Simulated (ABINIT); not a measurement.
**A GW chain in ABINIT: In2S3 (R-3c)**

Wanted: ground state, empty states, screening and self-energy for In2S3 (R-3c).

Program: ABINIT 10.8.3. Level of theory: PBEsol and many-body steps on it, plane waves. Results are calculated unless marked as measured.

Most raw output is cut from this account.

**1. Starting point**

The structure is trigonal, space group R-3c (No. 167). The conventional cell has a = 6.561 Å, b = 6.561 Å, c = 17.570 Å, α = 90.00°, β = 90.00°, γ = 120.00°. Nearest to In lie 6 S at 2.51 to 2.75 Å. Nearest to S lie 4 In at 2.51 to 2.75 Å. Farther neighbours and most contacts between anions are not listed.

The cell and positions come from the Crystallography Open Database and are kept as given unless a step says otherwise.

**2. Ground state**

This step: ABINIT 10.8.3; DFT, PBEsol, plane waves, norm-conserving pseudopotentials.

The ground-state density comes first.

Contents of run.abi:

```
acell 3*1.0 Angstrom
rprim 
  3.280500000020 1.893997558088 5.856666666700
  -3.280500000020 1.893997558088 5.856666666700
  0.000000000000 -3.787995116177 5.856666666700
ntypat 2
znucl 49 16
natom 10
typat 1 1 1 1 2 2 2 2 2 2
xred 
  0.355000000000 0.355000000000 0.355000000000
  0.145000000000 0.145000000000 0.145000000000
  0.645000000000 0.645000000000 0.645000000000
  0.855000000000 0.855000000000 0.855000000000
  0.560000000000 0.940000000000 0.250000000000
  0.250000000000 0.560000000000 0.940000000000
  0.940000000000 0.250000000000 0.560000000000
  0.440000000000 0.060000000000 0.750000000000
  0.750000000000 0.440000000000 0.060000000000
  0.060000000000 0.750000000000 0.440000000000
pp_dirpath "pseudos"
pseudos "In.upf, S.upf"
ecut 33
ngkpt 4 4 4
nshiftk 1
shiftk 0 0 0
kptopt 1
chksymbreak 0
nband 69
occopt 1
tolvrs 1e-10
nstep 60
prtwf 0
optforces 0
optstress 0
indata_prefix "in"
outdata_prefix "out"
tmpdata_prefix "tmp"
```

Launch:

```bash
> OMP_NUM_THREADS=1 mpirun -n 4 abinit run.abi > log
```

It took 8.1 min on 4 MPI ranks of Intel Xeon Platinum 8259CL at 2.50GHz (Skylake/Cascade Lake), shared host; peak memory 0.8 GiB.

This step gave:

| Item | Value |
| --- | --- |
| total energy | -23495.2234 eV |
| gap | 0.4814 eV |
| k of the valence top | 0.25, 0, 0 |
| k of the conduction bottom | 0, 0, 0 |
| least direct gap | 0.6974 eV |

The gap is indirect, with the least direct gap 0.22 eV higher.

**3. Bands along the symmetry lines**

Levels along a band path, at the cheap level, show where the edges lie and whether the meshes to come will hold them.

run.abi, as its differences from that of step 2:

```diff
@@ -23,14 +23,45 @@
 ecut 33
-ngkpt 4 4 4
-nshiftk 1
-shiftk 0 0 0
-kptopt 1
-chksymbreak 0
-nband 69
-occopt 1
-tolvrs 1e-10
-nstep 60
+iscf -2
+irdden 1
+kptopt 0
+nkpt 31
+kpt 
+  0.00000000 0.00000000 0.00000000
+  0.12500000 0.12500000 0.12500000
+  0.25000000 0.25000000 0.25000000
+  0.37500000 0.37500000 0.37500000
+  0.50000000 0.50000000 0.50000000
+  0.56590297 0.43409703 0.50000000
+  0.63180593 0.36819407 0.50000000
+  0.69770889 0.30229111 0.50000000
+  0.76361186 0.23638814 0.50000000
+  0.50000000 -0.23638814 0.23638814
+  0.50000000 -0.17729111 0.17729111
+  0.50000000 -0.11819407 0.11819407
+  0.50000000 -0.05909703 0.05909703
+  0.50000000 0.00000000 0.00000000
+  0.37500000 0.00000000 0.00000000
+  0.25000000 0.00000000 0.00000000
+  0.12500000 0.00000000 0.00000000
+  0.00000000 0.00000000 0.00000000
+  0.09204852 -0.09204852 0.00000000
+  0.18409703 -0.18409703 0.00000000
+  0.27614555 -0.27614555 0.00000000
+  0.36819407 -0.36819407 0.00000000
+  0.63180593 0.00000000 0.36819407
+  0.59885445 0.00000000 0.40114555
+  0.56590297 0.00000000 0.43409703
+  0.53295148 0.00000000 0.46704852
+  0.50000000 0.00000000 0.50000000
+  0.37500000 0.00000000 0.37500000
+  0.25000000 0.00000000 0.25000000
+  0.12500000 0.00000000 0.12500000
+  0.00000000 0.00000000 0.00000000
+istwfk *1
+nband 67
+nbdbuf 2
+tolwfr 1e-08
+nstep 40
 prtwf 0
-optforces 0
-optstress 0
+prtvol 0
 indata_prefix "in"
```

It took 7.5 min on 4 MPI ranks; peak memory 0.89 GiB.

This step gave:

| Property | Result |
| --- | --- |
| gap | 0.4618 eV |
| k of the valence top | 0.1841, -0.1841, 0 |
| k of the conduction bottom | 0, 0, 0 |
| least direct gap | 0.6974 eV |

The gap is 0.462 eV, −0.020 eV from the run before at this level.

The electronic bands at the labelled points (eV, zero at the top of the highest filled band):

```csv
point,band 57,band 58,band 59,band 60,band 61,band 62,band 63,band 64
Γ,-0.35,-0.34,-0.24,-0.24,0.46,2.23,3.12,4.85
halfway,-0.40,-0.40,-0.23,-0.23,1.61,2.29,2.95,4.48
T,-0.33,-0.33,-0.33,-0.33,2.03,2.03,3.50,3.50
halfway,-0.82,-0.82,-0.46,-0.46,2.33,2.33,3.67,3.67
H2,-0.60,-0.60,-0.37,-0.37,2.41,2.41,3.07,3.07
jump to H0,-0.60,-0.60,-0.37,-0.37,2.41,2.41,3.07,3.07
halfway,-0.57,-0.57,-0.26,-0.26,2.23,2.23,2.96,2.96
L,-0.97,-0.97,-0.16,-0.16,2.24,2.24,3.13,3.13
halfway,-0.57,-0.56,-0.20,-0.02,1.97,2.20,3.29,4.17
Γ,-0.35,-0.34,-0.24,-0.24,0.46,2.23,3.12,4.85
halfway,-0.62,-0.22,-0.19,0.00,2.14,2.27,3.36,3.66
S0,-0.62,-0.52,-0.48,-0.20,2.27,2.50,2.74,3.11
jump to S2,-0.62,-0.52,-0.48,-0.20,2.27,2.50,2.74,3.11
halfway,-0.83,-0.62,-0.28,-0.19,2.56,2.67,3.03,3.03
F,-0.92,-0.65,-0.21,-0.18,2.58,2.87,2.89,3.41
halfway,-0.61,-0.55,-0.32,-0.20,2.01,2.49,3.40,4.09
Γ,-0.35,-0.34,-0.24,-0.24,0.46,2.23,3.12,4.85
```

**4. Empty states on the mesh, 2×2×2 mesh, 163 bands**

The sums over transitions need many empty states on a uniform mesh; this step solves for them.

Contents of run.abi:

```
acell 3*1.0 Angstrom
rprim 
  3.280500000020 1.893997558088 5.856666666700
  -3.280500000020 1.893997558088 5.856666666700
  0.000000000000 -3.787995116177 5.856666666700
ntypat 2
znucl 49 16
natom 10
typat 1 1 1 1 2 2 2 2 2 2
xred 
  0.355000000000 0.355000000000 0.355000000000
  0.145000000000 0.145000000000 0.145000000000
  0.645000000000 0.645000000000 0.645000000000
  0.855000000000 0.855000000000 0.855000000000
  0.560000000000 0.940000000000 0.250000000000
  0.250000000000 0.560000000000 0.940000000000
  0.940000000000 0.250000000000 0.560000000000
  0.440000000000 0.060000000000 0.750000000000
  0.750000000000 0.440000000000 0.060000000000
  0.060000000000 0.750000000000 0.440000000000
pp_dirpath "pseudos"
pseudos "In.upf, S.upf"
ecut 33
ngkpt 2 2 2
nshiftk 1
shiftk 0 0 0
kptopt 1
chksymbreak 0
iscf -2
irdden 1
istwfk *1
nband 163
nbdbuf 14
tolwfr 1e-09
nstep 60
prtvol 0
indata_prefix "in"
outdata_prefix "out"
tmpdata_prefix "tmp"
```

It took 3.6 min on 4 MPI ranks; peak memory 0.58 GiB; 14 min of CPU time.

This step gave:

```
gap                                                           : 0.6218 eV
k of the valence top                                          : 0.5, 0, 0
k of the conduction bottom                                    : 0, 0, 0
least direct gap                                              : 0.6974 eV
k points computed                                             : 4
lowest point of the top converged band, above the valence top : 26.23 eV
```

On this mesh the gap is 0.622 eV. The earlier step found 0.481 eV, so this mesh misses an edge.

**5. Screening, 2×2×2 mesh, 149 bands, screening to 87.1 eV**

The RPA dielectric matrix is built and inverted for each q.

This step: RPA screening on PBEsol, plane waves, norm-conserving pseudopotentials.

run.abi, as its differences from that of step 4:

```diff
@@ -28,10 +28,11 @@
 chksymbreak 0
-iscf -2
-irdden 1
 istwfk *1
-nband 163
-nbdbuf 14
-tolwfr 1e-09
-nstep 60
-prtvol 0
+occopt 1
+irdwfk 1
+optdriver 3
+nband 149
+ecuteps 3.2
+inclvkb 2
+awtr 1
+symchi 1
 indata_prefix "in"
```

Run time: 4.8 min. Hardware: 4 MPI ranks; peak memory 3.5 GiB.

This step gave:

```
ε∞ with local fields, on this mesh, along the program's q direction : 41.17
the same without local fields                                       : 43.53
plasma frequency                                                    : 27.53 eV
plane waves in the screening matrix                                 : 405
```

Local fields lower ε∞ by 5 %. On a Γ-centred mesh this coarse the value itself is usually too large, while a short band sum pulls it down.

**6. Self-energy, 2×2×2 mesh, 149 bands, screening to 87.1 eV**

The self-energy is evaluated for the states that the input lists, and the levels follow from it, in one-shot runs by the linearised quasiparticle equation.

This step: G0W0 on PBEsol, plane waves, norm-conserving pseudopotentials.

run.abi, as its differences from that of step 5:

```diff
@@ -31,8 +31,17 @@
 irdwfk 1
-optdriver 3
+optdriver 4
 nband 149
+gwcalctyp 0
+ecutsigx 33
+symsigma 1
+nkptgw 2
+kptgw 
+  0.5000000000 0.0000000000 0.0000000000
+  0.0000000000 0.0000000000 0.0000000000
+bdgw 
+  59 62
+  59 62
 ecuteps 3.2
-inclvkb 2
-awtr 1
-symchi 1
+irdscr 1
+ppmodel 1
 indata_prefix "in"
```

It took 35 s on 4 MPI ranks; peak memory 2.5 GiB; 2.3 min of CPU time.

Numbers from this step:

* G0W0 gap on the points computed: 1.677 eV
* starting gap on the mesh: 0.6218 eV
* k of the valence top: 0.5, 0, 0
* k of the conduction bottom: 0, 0, 0
* Z at the valence top: 0.77
* Z at the conduction bottom: 0.805
* least direct G0W0 gap on the computed points: 1.762 eV

The gap on the mesh goes from 0.62 eV to 1.68 eV, a correction of +1.06 eV. The start differs from the 0.48 eV found before because the two sample other k points.

Limits: finite bands, cutoff and mesh; no spin-orbit coupling; coarse k mesh. v1 is the top filled band, c1 the lowest empty one. The levels before and after the correction (eV, zero at the valence-band top of each column):

```csv
,conduction bottom,valence top
Kohn-Sham,0.62,0.00
G0W0,1.68,0.00
```

```csv
,level,energy (eV)
Kohn-Sham,(0.5 0 0) v2-v1,0.000
Kohn-Sham,(0.5 0 0) c1-c2,2.403
Kohn-Sham,Γ v2-v1,-0.076
Kohn-Sham,Γ c1,0.622
Kohn-Sham,Γ c2,2.390
G0W0,(0.5 0 0) v2-v1,0.000
G0W0,(0.5 0 0) c1-c2,3.271
G0W0,Γ v2-v1,-0.085
G0W0,Γ c1,1.677
G0W0,Γ c2,3.217
```

**7. Where the time went**

Times are wall times on 4 MPI ranks of Intel Xeon Platinum 8259CL at 2.50GHz (Skylake/Cascade Lake), shared host, good to a factor of about two.

```csv
step,time,share,memory (GiB)
ground state,8.1 min,33 %,0.8
bands along the symmetry lines,7.5 min,31 %,0.89
empty states on the mesh,3.6 min,14 %,0.58
screening,4.8 min,20 %,3.5
self-energy,35 s,2 %,2.5
```

**8. Results**

| Property | Result |
| --- | --- |
| PBEsol gap | 0.46 eV, indirect |
| G0W0 gap on the mesh | 1.68 eV |
| G0W0 gap over the zone (rigid shift) | 1.52 eV |
| GW settings | 2×2×2 mesh, 149 bands, screening to 87.1 eV, Godby-Needs plasmon pole |
| known limits | not at the basis limit; mesh may overstate the screening; no spin-orbit coupling; coarse k mesh |

What this shows: G0W0 moves the gap on the mesh from 0.62 eV to 1.68 eV (+1.06 eV), with Z of 0.77 and 0.81 at the edges. The mesh misses the band edges by 0.16 eV in all; a rigid shift gives 1.52 eV for the zone. Local fields lower the RPA ε∞ on this mesh from 43.53 to 41.17; a Γ-centred mesh this coarse tends to raise both, most where the direct gap is narrow, while a short band sum lowers them. Only 2 of the mesh's irreducible points were corrected, so a valley elsewhere could overtake. Bands and cutoff are finite, so the gap is not at the basis limit. The miss can reach some tenths of an eV and take either sign; the mesh is an error of its own. In the G0W0 run levels were corrected at 2 k points alone, so a gap called «on the mesh» is the least over those, and an edge elsewhere would be missed. A denser mesh or path gives a starting gap of 0.46 eV: the GW mesh misses a band edge, so its gaps are not the fundamental one. The 2×2×2 mesh is coarse for this cell, which bears on the long-range parts of exchange and screening. The RPA ε∞ on this mesh reaches over 25; with a narrow direct gap a coarse mesh can overstate it, and the correction is then too small. The many-body steps are scalar-relativistic: spin-orbit coupling is not in them.

[Paths, hosts, dates, memory and timing lines, banners, echoed tables and standing remarks are left out of the program output.]

[Logs are printed without paths, hosts, clocks, repeated set-up lines and the standing remarks that a program may print on its own settings, such as how far it seeks lower states.]

[Runs of the session that timed out or met a known fault of the program may be left out.]

[Hosts, paths, dates, database ids (printed as entryN), source tags and the programs' standing remarks are cut or masked in the printed files.]

[G0W0 gaps are taken among the corrected bands and points alone; a level outside them can change the order at an edge.]

[Where the unnamed code stands beside ABINIT at settings called matched, ABINIT's density can come from a denser mesh and the files from another edition; pairs whose starting gaps differed by over 0.03 eV were left out, so agreement reads better than it is.]
